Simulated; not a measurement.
**Moving the knobs of a GW run on ZrO2 (P2_1/c)**

A base run on ZrO2 (P2_1/c), then changed inputs.

Main program and level: unnamed code; G0W0 on PBE, plane waves, PAW; PAW set soft_1.

## (1) The structure

Symmetry: P2_1/c, No. 14, monoclinic system. The conventional cell has a = 5.146 Å, b = 5.208 Å, c = 5.315 Å, α = 90.00°, β = 99.25°, γ = 90.00°. Nearest to Zr lie 7 O at 2.05 to 2.27 Å. Nearest to O lie 3 Zr at 2.05 to 2.16 Å. Nearest to O lie 4 Zr at 2.15 to 2.27 Å. Farther neighbours and most contacts between anions are not listed.

The cell and positions come from the Crystallography Open Database and are kept as given unless a step says otherwise.

## (2) The base run: 2×2×2 mesh, 358 empty bands, screening to 108 eV, PAW set soft_1 files

Now the one-shot GW correction: screening in the RPA, then the self-energy of the levels asked for. This step takes PAW set soft_1 files.

The input, input.yaml:

```yaml
crystal:
  lattice:
    - [5.1462, 0.0, 0.0]
    - [0.0, 5.2082, 0.0]
    - [-0.8543355407, 0.0, 5.2463940982]
  atoms:
    - { symbol: Zr, position: [0.2754, 0.0395, 0.2083] }
    - { symbol: Zr, position: [0.7246, 0.5395, 0.2917] }
    - { symbol: Zr, position: [0.7246, 0.9605, 0.7917] }
    - { symbol: Zr, position: [0.2754, 0.4605, 0.7083] }
    - { symbol: O, position: [0.07, 0.3317, 0.3447] }
    - { symbol: O, position: [0.93, 0.8317, 0.1553] }
    - { symbol: O, position: [0.93, 0.6683, 0.6553] }
    - { symbol: O, position: [0.07, 0.1683, 0.8447] }
    - { symbol: O, position: [0.4496, 0.7569, 0.4792] }
    - { symbol: O, position: [0.5504, 0.2569, 0.0208] }
    - { symbol: O, position: [0.5504, 0.2431, 0.5208] }
    - { symbol: O, position: [0.4496, 0.7431, 0.9792] }
kpoints:
  mp_grid: { grid: [2, 2, 2] }
hamiltonian:
  xc: pbe
  pseudopotentials: { kind: paw, paw: { folder: soft_1 } }
scf:
  occupations: { method: fixed }
gw:
  n_empty_bands: 358
  ecut_chi: 108
  qp_bands: [v4, c4]
  qp_kpoints: band_edges
  screening: { model: contour_deformation }
```

Started as:

```
$ dft run input.yaml --threads 3 --pin off --max-ram 92160MiB --backend cuda --events-out ev --progress --plain --runs-dir out --devices 1 --max-vram 13GiB
```

Numbers of over 12 decimals in the logs are rounded to 6 here.

The log of the run:

```text
GPUs: using 1 of 1 available (devices: 1).
Engine: dft, x86_64-unknown-linux-gnu
Pseudopotentials: kind: paw
Pseudopotential: Zr, paw, valence charge 12, recommended cutoff 420 eV (normal), soft_1/Zr.paw
Pseudopotential: O, paw, valence charge 6, recommended cutoff 420 eV (normal), soft_1/O.paw
Functional definition: PBE
  parameter kappa = 0.804
  parameter beta = 0.066725
  exchange = pbe_x(kappa = kappa, mu = beta*pi^2/3)
  correlation = pbe_c(beta = beta)
device memory: the entry about to start is reckoned to put 2.4 GiB on a device that reports 34.1 GiB free (of which the cap on the GPU budget leaves the run 13.0 GiB)
GPU FFT provider: cuFFT
GPU libraries: cuBLAS 13.8.2, cuFFT 12.4.0, cuSOLVER 12.3.4
Crystal: 12 atoms, lattice volume = 140.616 Å³
Basis set: ecut = 420 eV, 2751 PW (Γ)
Bands: 60, of which v1, the nominal top of the filled ones, is band 48 counted from 1 (47 counted from 0)
Symmetry: 4 space group operations
Space group: P21/c (ITA 14), of the structure as read, at distance tolerance 5.2e-5 Å
k-points: 8
Non-local potential: Zr, projectors of the file, l = 0: 3, l = 1: 2, l = 2: 2, l = 3: 1
Non-local potential: O, projectors of the file, l = 0: 2, l = 1: 2, l = 2: 1
PAW form: soft (Blöchl's): semilocal exchange-correlation on the pseudo side does not see the compensation charge
PAW one-centre angular grid: Zr, 590 points (default); XC on 64 Gauss nodes
PAW one-centre angular grid: O, 110 points (default); XC on 64 Gauss nodes
Initial density: superposition of atomic densities (chi_scale 0.1, normalization cell, long waves kept (reshape's long-wave potential 0.02 eV rms))
Initial wavefunctions: pseudopotential atomic-orbital guess
GPU buffer pool allocated for 46656 grid points (all kernels)
GPU transforms: local potential and band sums: pruned to the plane-wave sphere, on 36×36×36
Functional: x = pbe(κ = 0.804, μ = 0.219515), c = pbe(β = 0.066725)
SCF iter   1: F=—  HF=-21296.669926 eV  |F-HF|=—  |Δ(HF+E_count)|=         —  Δρ=5.72e-2  dr2=4.56e0  ethr=3.10e-3  ⟨swp⟩=3.5  Hψ=1597  notcnv=0  defer=62
preconditioner: auto → Resta (q_TF=auto, 2.560 Å⁻¹)  ε∞=4.0  [insulator: Δε(μ)=3.741 eV  Ē_g=16.856 eV  n_scr=34 (ndim 8)  ℏωp=29.4 eV  f_vac=0.000  ε∞_Penn≈4.0]
SCF iter   2: F=—  HF=-21296.229970 eV  |F-HF|=—  |Δ(HF+E_count)|=   4.40e-1  Δρ=3.31e-2  dr2=1.25e0  ethr=3.10e-3  ⟨swp⟩=2.1  Hψ=763  notcnv=0  defer=74
SCF iter   3: F=—  HF=-21296.209474 eV  |F-HF|=—  |Δ(HF+E_count)|=   2.05e-2  Δρ=1.57e-2  dr2=4.24e-1  ethr=1.31e-3  ⟨swp⟩=2.0  Hψ=648  notcnv=0  defer=75
SCF iter   4: F=—  HF=-21296.165510 eV  |F-HF|=—  |Δ(HF+E_count)|=   4.40e-2  Δρ=3.50e-3  dr2=1.50e-2  ethr=4.42e-4  ⟨swp⟩=2.0  Hψ=764  notcnv=0  defer=80
[...]
NSCF: frozen V_eff on 1 k-points
device memory: the entry about to start is reckoned to put 0.7 GiB on a device that reports 36.7 GiB free (of which the cap on the GPU budget leaves the run 13.0 GiB)
NSCF: frozen V_eff on 1 k-points
SCF converged after 9 iterations
Free energy (F): -21296.179672 eV
Harris-Foulkes:  -21296.179672 eV  (|F-HF|=1.57e-8)
Internal energy: -21296.179672 eV  (E = F + TS)
E sigma→0 (E₀):  -21296.179672 eV
Fermi energy:    10.467062 eV
--- Per-component energies (eV) ---
  E_band       = -365.300682
  E_kinetic    = 2625.290021
  E_local      = -4966.387887  (includes V_loc(G=0)·N_el)
  E_nonlocal   = 705.977846
  E_hartree    = 1732.589700
  E_xc         = -1200.605874
  E_vxc        = -1473.836444  (∫ρ·V_xc dr)
  E_paw        = -13155.205591  (= ΣΔE_a)
  E_vpaw       = -721.532999  (= ΣTr[D̂ρ^β])
  E_aug_tail   = 0.006134  (compensation charges beyond the density's cutoff)
  E_ewald      = -7037.844022
  E_smearing   = -0.000000  (= −TS)
  E_closure    = 0.000000  (closes the sum)
  Σ components = -21296.179672   (vs F -21296.179672, Δ=0.00e0)
--- Band table (eV; the first three rows and the last of 8) ---
  k-point 0: bands = [... 44 lower, 9.8824, 9.9928, 10.2832, 10.4671, 14.5284, 14.8680, 15.1682, 15.4401, ... 8 higher]
  k-point 1: bands = [... 44 lower, 9.7598, 9.7598, 10.0236, 10.0236, 14.7701, 14.7701, 15.0249, 15.0249, ... 8 higher]
  k-point 2: bands = [... 44 lower, 9.6675, 9.6675, 10.0671, 10.0671, 15.0518, 15.0518, 15.3870, 15.3870, ... 8 higher]
  k-point 7: bands = [... 44 lower, 9.4814, 9.4814, 9.7917, 9.7917, 14.6267, 14.6267, 15.1454, 15.1454, ... 8 higher]
--- G₀W₀: contour deformation, 6 samples at zero and on the imaginary axis and 1 off it, 8 q-points, 358 empty bands' worth ---
  eigenvalues of the whole cell's RPA ε∞ on this k-mesh (on a slab, of 1 + 4πα/V) = 4.8174, 5.2396, 5.2489; static W/v taken at q = 0 is 0.196078
  gw.qp_kpoints: band_edges: 8 of 8 stored k-points solved, in 1 pass; an edge of the gap read off the rows below is read off those points alone
    ik  band        ε_KS         Σx   Σc(E_QP)       V_xc       Z   E_QP_lin       E_QP  E_QP is
     0    45      9.8824   -25.7663     4.6641   -20.6455  0.7548     9.4231     9.4258  root
     0    46      9.9928   -26.4196     4.6932   -21.2824  0.7605     9.5465     9.5488  root
     0    47     10.2832   -26.4973     4.7319   -21.3405  0.7591     9.8561     9.8583  root
     0    48     10.4671   -25.8600     4.8027   -20.6170  0.7493    10.0243    10.0268  root
     0    49     14.5284   -10.1339    -5.1444   -16.2241  0.8044    15.4838    15.4741  root
     0    50     14.8680   -10.8763    -5.5082   -17.4977  0.7968    15.9962    15.9811  root
     0    51     15.1682   -11.2117    -5.1876   -17.4652  0.7936    16.2478    16.2340  root
     0    52     15.4401   -11.2439    -5.5533   -17.9357  0.7876    16.5961    16.5786  root
[...]
7    49     14.6267   -11.1047    -4.9415   -17.0485  0.7980    15.6399    15.6290  root
     7    50     14.6267   -11.1047    -4.9415   -17.0485  0.7980    15.6399    15.6290  root
     7    51     15.1454   -10.9815    -5.2710   -17.3192  0.7962    16.2257    16.2121  root
     7    52     15.1454   -10.9815    -5.2710   -17.3192  0.7962    16.2257    16.2121  root
```

It took 17 s on 1 × NVIDIA H100 80GB HBM3 (shared by 6 runs) with 3 threads of AMD EPYC 7R13 (Zen 3), shared host; peak memory 1.3 GiB.

Numbers from this step:

```yaml
bands_summed: 406
rpa_eps_infinity_on_this_mesh_eigenvalues: 4.817, 5.240, 5.249
plane_waves_in_the_screening_matrix: 363
q_points_in_the_mesh: 8
g0w0_gap_on_the_mesh: 5.134 eV
k_of_the_valence_top: 0, 0, 0
k_of_the_conduction_bottom: -0.5, 0, 0
starting_gap_on_the_mesh: 3.707 eV
z_at_the_valence_top: 0.7493
z_at_the_conduction_bottom: 0.8022
least_direct_g0w0_gap_on_the_computed_points: 5.220 eV
```

The gap on the mesh goes from 3.71 eV to 5.13 eV, a correction of +1.43 eV. Between the two edge states, bare exchange in place of the xc potential would open the gap by 11.14 eV, and correlation takes back 9.71 eV.

## (3) Variant: coarser q mesh

Edit input.yaml of step 2 so:

```diff
@@ -26,4 +26,4 @@
 gw:
-  n_empty_bands: 358
-  ecut_chi: 108
+  n_empty_bands: 319
+  ecut_chi: 100
   qp_bands: [v4, c4]
@@ -31 +31,2 @@
   screening: { model: contour_deformation }
+  q_mesh: [1, 1, 1]
```

The log of the run:

```text
GPUs: using 1 of 1 available (devices: 1).
[...]
GPU FFT provider: cuFFT
GPU libraries: cuBLAS 13.8.2, cuFFT 12.4.0, cuSOLVER 12.3.4
Crystal: 12 atoms, lattice volume = 140.616 Å³
Basis set: ecut = 420 eV, 2751 PW (Γ)
Bands: 60, of which v1, the nominal top of the filled ones, is band 48 counted from 1 (47 counted from 0)
Symmetry: 4 space group operations
[...]
k-points: 8
[...]
GPU buffer pool allocated for 46656 grid points (all kernels)
[...]
SCF iter   1: F=—  HF=-21296.669926 eV  |F-HF|=—  |Δ(HF+E_count)|=         —  Δρ=5.72e-2  dr2=4.56e0  ethr=3.10e-3  ⟨swp⟩=3.5  Hψ=1597  notcnv=0  defer=62
[...]
SCF iter   9: F=-21296.179672 eV  HF=-21296.179672 eV  |F-HF|=1.57e-8  |Δ(HF+E_count)|=   1.23e-6  Δρ=4.68e-6  dr2=2.76e-8  ethr=1.04e-10  ⟨swp⟩=12.5  Hψ=1987  notcnv=0
SCF 1 converged in 9 iterations: F = -21296.179672 eV  dr2 = 2.76e-8
[...]
NSCF: frozen V_eff on 8 k-points
[...]
G₀W₀ screening: q 1/1
[... further progress lines ...]
[...]
SCF converged after 9 iterations
Free energy (F): -21296.179672 eV
[...]
Internal energy: -21296.179672 eV  (E = F + TS)
E sigma→0 (E₀):  -21296.179672 eV
Fermi energy:    10.467062 eV
[...]
--- Band table (eV; the first three rows and the last of 8) ---
  k-point 0: bands = [... 44 lower, 9.8824, 9.9928, 10.2832, 10.4671, 14.5284, 14.8680, 15.1682, 15.4401, ... 8 higher]
  k-point 1: bands = [... 44 lower, 9.7598, 9.7598, 10.0236, 10.0236, 14.7701, 14.7701, 15.0249, 15.0249, ... 8 higher]
  k-point 2: bands = [... 44 lower, 9.6675, 9.6675, 10.0671, 10.0671, 15.0518, 15.0518, 15.3870, 15.3870, ... 8 higher]
  k-point 7: bands = [... 44 lower, 9.4814, 9.4814, 9.7917, 9.7917, 14.6267, 14.6267, 15.1454, 15.1454, ... 8 higher]
[...]
bands read: the sum over 367 bands ends inside a degenerate multiplet in 6 slots, whose members it reads at an even weight; the widest, k=1: bands 367 to 368 (counted from 1) at 1/2 each
[...]
0    45      9.8824   -26.5263     5.3563   -20.6455  0.7453     9.3540     9.3580  root
     0    46      9.9928   -27.1713     5.3744   -21.2824  0.7508     9.4748     9.4784  root
     0    47     10.2832   -27.2009     5.3782   -21.3405  0.7501     9.7979     9.8010  root
     0    48     10.4671   -26.5529     5.4521   -20.6170  0.7404     9.9799     9.9833  root
     0    49     14.5284    -9.6424    -5.6195   -16.2241  0.7933    15.5023    15.4906  root
     0    50     14.8680   -10.3084    -6.0269   -17.4977  0.7873    16.0489    16.0303  root
     0    51     15.1682   -10.7816    -5.5940   -17.4652  0.7854    16.2737    16.2577  root
     0    52     15.4401   -10.9114    -5.8762   -17.9357  0.7817    16.6067    16.5881  root
[...]
7    49     14.6267   -10.6814    -5.3709   -17.0485  0.7885    15.6352    15.6229  root
     7    50     14.6267   -10.6814    -5.3709   -17.0485  0.7885    15.6352    15.6229  root
     7    51     15.1454   -10.6153    -5.6515   -17.3192  0.7871    16.2125    16.1977  root
     7    52     15.1454   -10.6153    -5.6515   -17.3192  0.7871    16.2125    16.1977  root
```

Run time: 9.3 s. Hardware: 1 × NVIDIA H100 80GB HBM3 (shared by 6 runs) with 3 threads; peak memory 1.2 GiB; 7.1 s of CPU time.

Against the base:

```
              setting  base    variant
          empty bands   358        319
screening cutoff (eV)   108        100
               q mesh     -  [1, 1, 1]
```

```
                                    quantity  variant   base
                    starting gap on the mesh    3.707  3.707
                        G0W0 gap on the mesh    5.182  5.134
least direct G0W0 gap on the computed points    5.291  5.220
                        Z at the valence top    0.740  0.749
                  Z at the conduction bottom    0.791  0.802
```

(Continued in part 2 of 2.)

[Paths, hosts, dates, memory and timing lines, banners, echoed tables and standing remarks are left out of the program output.]

[Logs are printed without paths, hosts, clocks, repeated set-up lines and the standing remarks that a program may print on its own settings, such as how far it seeks lower states.]

[Runs of the session that timed out or met a known fault of the program may be left out.]

[Cells called generated may have been cut or substituted from an entry of the Crystallography Open Database or the Materials Project.]

[Hosts, paths, dates, database ids (printed as entryN), source tags and the programs' standing remarks are cut or masked in the printed files.]
